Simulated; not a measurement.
# MgB2C2 (Pnnm): Sn_C, q = −1, part 2 of 2

One charge state (−1) of a substitutional impurity in MgB2C2 (Pnnm), run in a cell of 80 host atoms with 1 C taken out and 1 Sn put in.

Plane-wave PAW DFT, PBEsol; relaxation and single points of a defect supercell at fixed charge in a uniform background.

So far: Starting point; Relaxing the atoms, PBEsol.

**3. Single point on the relaxed structure**

Level of this step: plane-wave PAW DFT, PBEsol; single point of a charged defect supercell on the structure relaxed with PBEsol.

This run also reports how far each state near the gap is spread, and the spin density at the nuclei.

qm1_M1.point/input.yaml

```yaml
crystal:
  checkpoint: "../qm1_M1.relax.run"
  host: checkpoint
total_charge: -1
basis:
  ecutwfc: 420
  xc_grid: 2
hamiltonian:
  xc: pbesol
kpoints:
  mp_grid: { grid: [1, 1, 1], shift: [0.25, 0.25, 0.25] }
magnetization:
  spin_polarized: true
  initial_magnetization: 1
  spin_locking: { lock_magnetization: hard }
scf:
  occupations: { method: fixed }
  max_iter: 80
output:
  forces: true
  eigenvalues: true
  charged_corrections:
    epsilon: [10.49, 6.47, 9.37]
    static_epsilon: [15.98, 10.31, 13.23]
    defect_position: [0.497092, 0.282568, 0.625]
  eigenstates: { localisation: true }
  populations: true
  efg: {}
  band_densities: [{ bands: [v1, v1] }, { bands: [c1, c1] }]
  write_density: true
  write_potential: true
  volumetric_format: npy
checkpoint:
  read: "../qm1_M1.relax.run"
  write: "../qm1_M1.point.run"
  compress: false
  write_wavefunctions: false
  write_every: 100000
```

The run is started by

```
> dft run input.yaml --threads 2 --pin off --max-ram 3768MiB --backend cpu --events-out ev --progress --plain --runs-dir out
```

Numbers of over 12 decimals in the logs are rounded to 6 here.

Log:

```text
[...]
crystal.checkpoint: the structure is that of <dir>, a `relax` run, at its step 14: its result, under pbesol at a charge of -1 e; 80 atoms read, 0 with a starting moment; crystal.structure_sha256 for this input is
Sn: output.efg is read without spin–orbit coupling, which moves field gradients at and beside such atoms by some per cent and up to a factor of two; PAW files take it under magnetization.noncollinear and magnetization.spin_orbit
[...]
Crystal: 80 atoms, lattice volume = 732.606 Å³
Basis set: ecut = 420 eV, 14317 PW (Γ), exchange–correlation on 120×120×150 points (8 copies of the dense FFT grid, shifted against one another)
Bands: 278, of which v1, the nominal top of the filled ones, is band 198 counted from 1 (197 counted from 0)
Symmetry: 1 space group operations
[...]
k-points: 1
[...]
Stability of the state it starts from, as read at its close in the collinear treatment: not read negative (Ritz values of 1 − χ₀K, real part plus size of imaginary part, from 1.1 to 1.4, by its mixing steps under no symmetry); [...]
Starting moments: Σ|m| = 1 μB on 80 of 80 sites; this step starts from the density that it was given
[...]
SCF iter   1: F=—  HF=-49070.273777 eV  |F-HF|=—  |Δ(HF+E_count)|=         —  Δρ=7.27e-7 (↑7.27e-7 ↓7.14e-7)  dr2=2.10e-8  dr2_m=2.03e-10  M=1.000 μB ∫|m|=1.169 μB  β_m=0.30  ethr=1.68e-11  ⟨swp⟩=3.5  Hψ=1315  notcnv=0
[...]
SCF iter   2: F=-49070.273777 eV  HF=-49070.273777 eV  |F-HF|=1.27e-9  |Δ(HF+E_count)|=  5.68e-10  Δρ=5.34e-7 (↑5.34e-7 ↓5.25e-7)  dr2=9.42e-9  dr2_m=1.28e-10  M=1.000 μB ∫|m|=1.169 μB  ethr=5.32e-12  ⟨swp⟩=6.0  Hψ=2280  notcnv=0
SCF 1 converged in 2 iterations: F = -49070.273777 eV  dr2 = 9.42e-9
[...]
SCF converged after 2 iterations
[...]
Magnetization: 1.0000 μB (198.0000 up, 197.0000 down)
Absolute magnetization: 1.1704 μB (∫|ρ↑−ρ↓|, with the PAW one-centre terms)
[...]
Per-site moments (μB) at R_I (Å): [(0.00148097, 0.954777), (0.00224098, 0.957723), (0.00236065, 0.958708), [... 77 left out ...]
Free energy (F): -49070.273777 eV
[...]
Internal energy: -49070.273777 eV  (E = F + TS)
E sigma→0 (E₀):  -49070.273777 eV
Fermi energy:    9.628878 (↑ 9.628878, ↓ 8.716207) eV
[...]
--- Forces (eV/Å), atoms counted from 1 ---
  atom   1  Mg    -0.00208252    -0.00258654    -0.00112902
  atom   2  Mg    -0.00107424    -0.00080930     0.00157017
  [... 32 atoms left out ...]
  atom  35  C     -0.00092213    -0.00249308    -0.00135701
  [... 6 atoms left out ...]
  atom  42  Mg     0.00052275     0.00026160    -0.00128651
  [... 1 atom left out ...]
  atom  44  Mg    -0.00010786     0.00064051    -0.00208343
  atom  45  B      0.00245369     0.00228099    -0.00161870
  [... 6 atoms left out ...]
  atom  52  B     -0.00233008    -0.00104660     0.00241124
  [... 2 atoms left out ...]
  atom  55  Sn     0.01114329    -0.01094654     0.00873814
  [... 1 atom left out ...]
  atom  57  C     -0.00152553     0.00169503    -0.00112124
  [... 6 atoms left out ...]
  atom  64  Mg    -0.00330433     0.00199636     0.00305851
  [... 7 atoms left out ...]
  atom  72  B      0.00208006     0.00348539    -0.01271974
  [... 4 atoms left out ...]
  atom  77  C     -0.00273181     0.00359251    -0.00138164
  [... 3 atoms left out ...]
  max |Σ_I F_I| component: 1.09e-5 eV/Å
--- PAW observables at the nuclei: V_zz in 10²¹ V/m², potentials from the cell's mean, atoms counted from 1 ---
  [... 68 lines on atoms farther from the defect left out ...]
  atom  35  C  V_zz =    +2.512164   η = 0.3658   by run symmetry: allowed
            electrostatic potential = -416.236769 V   contact ρ = 860.040982 e/Å³   contact ρ_s (e/Å³): all electrons -0.001466, valence -0.004309
  [... 12 lines on atoms farther from the defect left out ...]
  atom  42  Mg V_zz =    -0.305374   η = 0.3211   by run symmetry: allowed
[...]
atom  44  Mg V_zz =    -2.534091   η = 0.6760   by run symmetry: allowed
[...]
atom  45  B  V_zz =    +2.205385   η = 0.8036   by run symmetry: allowed
[...]
atom  52  B  V_zz =    +2.809988   η = 0.5566   by run symmetry: allowed
[...]
atom  55  Sn V_zz =   +34.248600   η = 0.7775   by run symmetry: allowed
[...]
atom  57  C  V_zz =    +1.875310   η = 0.2639   by run symmetry: allowed
[...]
atom  64  Mg V_zz =    -2.707240   η = 0.6247   by run symmetry: allowed
[...]
atom  72  B  V_zz =    +2.952417   η = 0.4963   by run symmetry: allowed
[...]
atom  77  C  V_zz =    +1.767905   η = 0.3439   by run symmetry: allowed
[...]
F Makov-Payne    = n/a  (the rows are of the electrons' constant alone; dft place-levels tells what screens the charge)
[...]
--- Band table (eV) ---
[...]
--- Löwdin populations: 80 sites ---
  site symbol       q [e]    m [muB]
     0     Mg      8.3161     0.0002
     1     Mg      8.3117     0.0004
  [... 32 atoms left out ...]
    34      C      4.5941    -0.0047
  [... 6 atoms left out ...]
    41     Mg      8.3497     0.0003
  [... 1 atom left out ...]
    43     Mg      8.3523     0.0058
    44      B      3.3894     0.0381
  [... 6 atoms left out ...]
    51      B      3.3248     0.0176
  [... 2 atoms left out ...]
    54     Sn     13.8024     0.0179
  [... 1 atom left out ...]
    56      C      4.6666    -0.0072
  [... 6 atoms left out ...]
    63     Mg      8.3537     0.0026
  [... 7 atoms left out ...]
    71      B      3.3225     0.0027
  [... 4 atoms left out ...]
    76      C      4.6747    -0.0011
  [... 3 atoms left out ...]
  spilling = 0.005327 (of n_electrons = 395.000000)
--- Band densities, each state counted as filled ---
  window                                       electrons  max residual (eV)  cut levels
  bands: [v1, v1]                    1.000000 + 1.000000             8.4e-6           0
  bands: [c1, c1]                    1.000000 + 1.000000             2.9e-5           0
```

Wall time 54 s (2 threads of Arm Neoverse V1, shared host); peak memory 2.1 GiB.

From eigenstates.tsv, first k-point; energies on the run's zero. The participation number counts the atoms that a state is spread over, of 80; bands count from 0.

| spin | band | energy (eV) | occupation | participation | largest share on | share |
| --- | --- | --- | --- | --- | --- | --- |
| down | 191 | 7.703 | 1.00 | 36.7 | C17 | 0.07 |
| down | 192 | 7.912 | 1.00 | 57.0 | Sn55 | 0.04 |
| down | 193 | 7.959 | 1.00 | 36.0 | C60 | 0.04 |
| down | 194 | 8.460 | 1.00 | 29.4 | Sn55 | 0.11 |
| down | 195 | 8.523 | 1.00 | 27.5 | Sn55 | 0.11 |
| down | 196 | 8.716 | 1.00 | 22.9 | Sn55 | 0.11 |
| down | 197 | 9.729 | 0.00 | 54.0 | B32 | 0.04 |
| down | 198 | 9.870 | 0.00 | 41.7 | B5 | 0.06 |
| down | 199 | 9.991 | 0.00 | 53.0 | B45 | 0.05 |
| down | 200 | 10.190 | 0.00 | 45.3 | B11 | 0.06 |
| down | 201 | 10.344 | 0.00 | 53.2 | B29 | 0.06 |
| up | 192 | 7.901 | 1.00 | 56.5 | Sn55 | 0.04 |
| up | 193 | 7.952 | 1.00 | 35.2 | C60 | 0.04 |
| up | 194 | 8.436 | 1.00 | 28.4 | Sn55 | 0.11 |
| up | 195 | 8.507 | 1.00 | 29.7 | Sn55 | 0.10 |
| up | 196 | 8.691 | 1.00 | 23.5 | Sn55 | 0.11 |
| up | 197 | 9.629 | 1.00 | 52.1 | B32 | 0.04 |
| up | 198 | 9.821 | 0.00 | 41.9 | B5 | 0.06 |
| up | 199 | 9.925 | 0.00 | 53.2 | B45 | 0.05 |
| up | 200 | 10.133 | 0.00 | 45.8 | B11 | 0.06 |
| up | 201 | 10.297 | 0.00 | 53.8 | B29 | 0.06 |
| up | 202 | 10.461 | 0.00 | 47.5 | B72 | 0.06 |

Under PBEsol at one point at (¼, ¼, ¼), the highest filled state is spin up, spread over 52 of 80 atoms, and the lowest empty one, 0.10 eV above it, is spin down, spread over 54 of 80 atoms.

Valence electrons by atom (Löwdin), nearest atoms first, with the excess over far atoms of the same element, which can also hold differences between inequivalent host sites (the log counts sites from 0):

| atom | distance from the centre (Å) | electrons | excess |
| --- | --- | --- | --- |
| Sn55 | 1.18 | 13.802 | - |
| B45 | 1.53 | 3.389 | 0.234 |
| B52 | 1.95 | 3.325 | 0.169 |
| B72 | 2.00 | 3.322 | 0.167 |
| Mg42 | 2.13 | 8.350 | 0.033 |
| C57 | 2.66 | 4.667 | 0.016 |
| C77 | 2.68 | 4.675 | 0.024 |
| Mg44 | 2.72 | 8.352 | 0.036 |

The atoms' spheres hold 0.25 of the 1 μB, none over 0.02 μB.

Isotropic hyperfine couplings from the contact spin densities (Fermi contact term with core polarisation, no dipolar part), the largest:

| atom | isotope | distance from the centre (Å) | contact spin density (e/Å³) | A (MHz) |
| --- | --- | --- | --- | --- |
| Sn55 | 119Sn | 1.18 | 0.246 | -61.2 |
| Mg44 | 25Mg | 2.72 | 0.164 | -6.7 |
| B65 | 11B | 3.18 | 0.0286 | 6.1 |
| B25 | 11B | 3.16 | 0.0258 | 5.5 |
| B32 | 11B | 4.28 | 0.0254 | 5.4 |
| C80 | 13C | 3.94 | 0.0265 | 4.4 |
| B27 | 11B | 4.60 | 0.0203 | 4.3 |
| C75 | 13C | 2.88 | 0.0255 | 4.2 |
| B70 | 11B | 3.94 | 0.0196 | 4.2 |
| C15 | 13C | 5.52 | -0.0228 | -3.8 |

Spin density in the ab plane at fractional z = 0.625, through the centre, with atoms of Mg and B and C and Sn within 0.45 Å of it.

Ten even steps from '_' (-0.46 × 1e-2 e/Å³) to '@' (1.70 × 1e-2 e/Å³), each cell a mean:
```
::::::::::::::::::::::::::::::::::::::--==--::::
::::::::::::::::::::::::::::::::------::==--::::
..::::::::::::::::::........::::--==++==::::::..
..::::::::::::::::..........::::::--==++--::....
....::::::::::::::......____..::::::------::....
......::::::::::::..________....::::::::::::....
......::::::::::::....____......::::::::::::....
........::::::::::::......::::..::::::::::::....
::::::::::::::::::::......::::::::::::::::::::::
::::::::::::::::::::::....::::::::::::::::::::::
::::::::::::------::::....::::::::::::::::::::::
::::::::::::==++==--::....::::::::::::::::::::::
::::::::::::--####==::....::::::::::::::::::::::
::::::----======**==::....::::::::::::::::::::::
::::::--==**@@%%--::::..::::::::::::::::::::::::
::::::::--++%%@@**--::..::::--::::::::::::::::::
::..::::--==++**++--::....::--::::::::::::::..::
::....::----======--::....::::::::::::::::::....
......::----------::::::::::::::......::::::::..
......::--==------::::::::::::::::....::::::::::
....::::--====----::::::::::::::::::::::::::::::
::::::--::------::::::::::::::::::::::::::::::::
::::::----::::::::::::::::::::::::::::::::::::::
::::::------::::::::::::::::::::::::::----::::::
```
Columns run along a (8.5 Å), rows up along b (8.5 Å). Atoms in or near the plane, at fractional coordinates: Mg at (0.00, 0.50), Mg at (0.49, 0.04), B at (0.31, 0.41), B at (0.82, 0.90), B at (0.19, 0.09), B at (0.69, 0.59), C at (0.99, 0.22), C at (0.51, 0.75), Sn at (0.62, 0.32), C at (0.01, 0.77).

Electrostatic potential energy in the ab plane at fractional z = 0.625, through the centre, with atoms of Mg and B and C and Sn within 0.45 Å of it. With pseudopotentials it is smooth inside the atoms' cores, unlike the true potential.

Ten even steps from '0' (-57 eV) to '9' (12 eV), each cell a mean:
```
999999999985357998546899
999999999998888998302699
999999999999999998511589
689999999988899999854675
059999999973479999998861
017999999961038999999972
337999999983017999999996
878999999998557778999999
999999999999987424899988
789999999999998301599876
268999999999999622589841
027998889999999876799840
016897436999888999999861
447897202798777789999986
888998511588789878999998
999999865798799987999999
799999998999789997899976
279999999999878997899851
038999999999987777899960
147778999999999888999985
777324899877899999999998
998301688731479999999999
999622589720048999999999
999876799850027999889999
```
Columns run along a (8.5 Å; values clipped at the 3rd and 97th percentile), rows up along b (8.5 Å). Atoms in or near the plane, at fractional coordinates: Mg at (0.00, 0.50), Mg at (0.49, 0.04), B at (0.31, 0.41), B at (0.82, 0.90), B at (0.19, 0.09), B at (0.69, 0.59), C at (0.99, 0.22), C at (0.51, 0.75), Sn at (0.62, 0.32), C at (0.01, 0.77).

Valence density in the ab plane at fractional z = 0.625, through the centre, with atoms of Mg and B and C and Sn within 0.45 Å of it. It is the smooth field of the valence electrons, not physical close to the nuclei.

Ten steps, logarithmic in the rise over the least value, from '0' (0 e/Å³) to '9' (22 e/Å³), each cell a mean:
```
000011111014541012222110
100000000011110012222221
210000000111100001222332
321000000123210000122344
432100000234431000012344
443100000134442100001234
443100000123443210000123
332100000012344321000012
111100000011233322100001
110000000001112222210012
730011110001111222221157
972112211111111112221159
973112222111121111111037
552012222222233211000013
110001222222356531000111
110000122222368863101122
321000011111258874101233
432100000111136764111234
443210000001113443101234
444321000000011111100123
333322110022100000000012
222312211167620000000001
111222221179950001100000
001112211148961011111000
```
Columns run along a (8.5 Å), rows up along b (8.5 Å). Atoms in or near the plane, at fractional coordinates: Mg at (0.00, 0.50), Mg at (0.49, 0.04), B at (0.31, 0.41), B at (0.82, 0.90), B at (0.19, 0.09), B at (0.69, 0.59), C at (0.99, 0.22), C at (0.51, 0.75), Sn at (0.62, 0.32), C at (0.01, 0.77).

From the caveats of place-levels on the PBEsol run of this state at one point at (¼, ¼, ¼), each cut to its opening words:

- charge −1 (1 μB): how wide its charge is, is not read beside other atoms or cores, and a band state would take no correction
- charge −1 (1 μB): the far atoms show a dipole or second moment of the defect's charge, for which the correction takes or leaves out 0.239 eV: further moments aren't read, and [...]

**4. What came out**

```
charge                                                                 : −1
total moment                                                           : 1.00 μB, locked in the input
energy gained in the first finished relaxation of this state as set up : 21.21 eV, from the randomly displaced start
largest displacement from the ideal sites                              : 1.18 Å
neighbours of Sn55                                                     : B 2.09, B 2.11, B 2.42, Mg 2.60, Mg 2.62, B 2.63 Å
move of Sn55 off its site                                              : 1.18 Å
highest filled state at the first k-point                              : spin up, spread over 52 of 80 atoms
lowest empty state at the first k-point                                : 0.10 eV above it, spin down, spread over 54 of 80 atoms
```

**Reading.** At charge −1 the cell relaxes by 21.21 eV from its start (a figure that depends in part on that start) in its first finished relaxation; after the last one (PBEsol) atoms stand up to 1.18 Å from the ideal sites; at the first k-point the highest filled state is spread over 52 of 80 atoms and the lowest empty one lies 0.10 eV above it. place-levels (PBEsol) holds charge −1 at 1 μB, and puts (0/−1) at 1.21 eV above the valence top, with a gap of 1.22 eV. The energy fell by 21.211 eV from the randomly displaced start; against the sites as typed, Sn55 ends farthest off, by 1.18 Å, once the mean shift is taken out. Sn55 ends 1.18 Å from where it was put, so the defect's name tells the start alone. Under PBEsol the spin or a carrier reads as spread out; as far as it is, those hyperfine couplings shrink as the cell grows and aren't those of a centre alone. Keep in mind: one k-point off the zone centre stands for the whole zone; the images are only 8.5 Å apart; PBEsol makes the gap too small and tends to spread out bound carriers; spin–orbit coupling, which can matter with heavy atoms, is left out.

[Logs are printed without paths, hosts, clocks, repeated set-up lines and the standing remarks that a program may print on its own settings, such as how far it seeks lower states.]

[Hosts, paths, dates, database ids (printed as entryN), source tags and the programs' standing remarks are cut or masked in the printed files.]

[A defect's name tells the site on which it was built; relaxed atoms can leave that site.]

[For some hosts the program warned that the k-mesh of the response run may be too coarse for force constants and the static dielectric constant; such warnings are not shown here.]
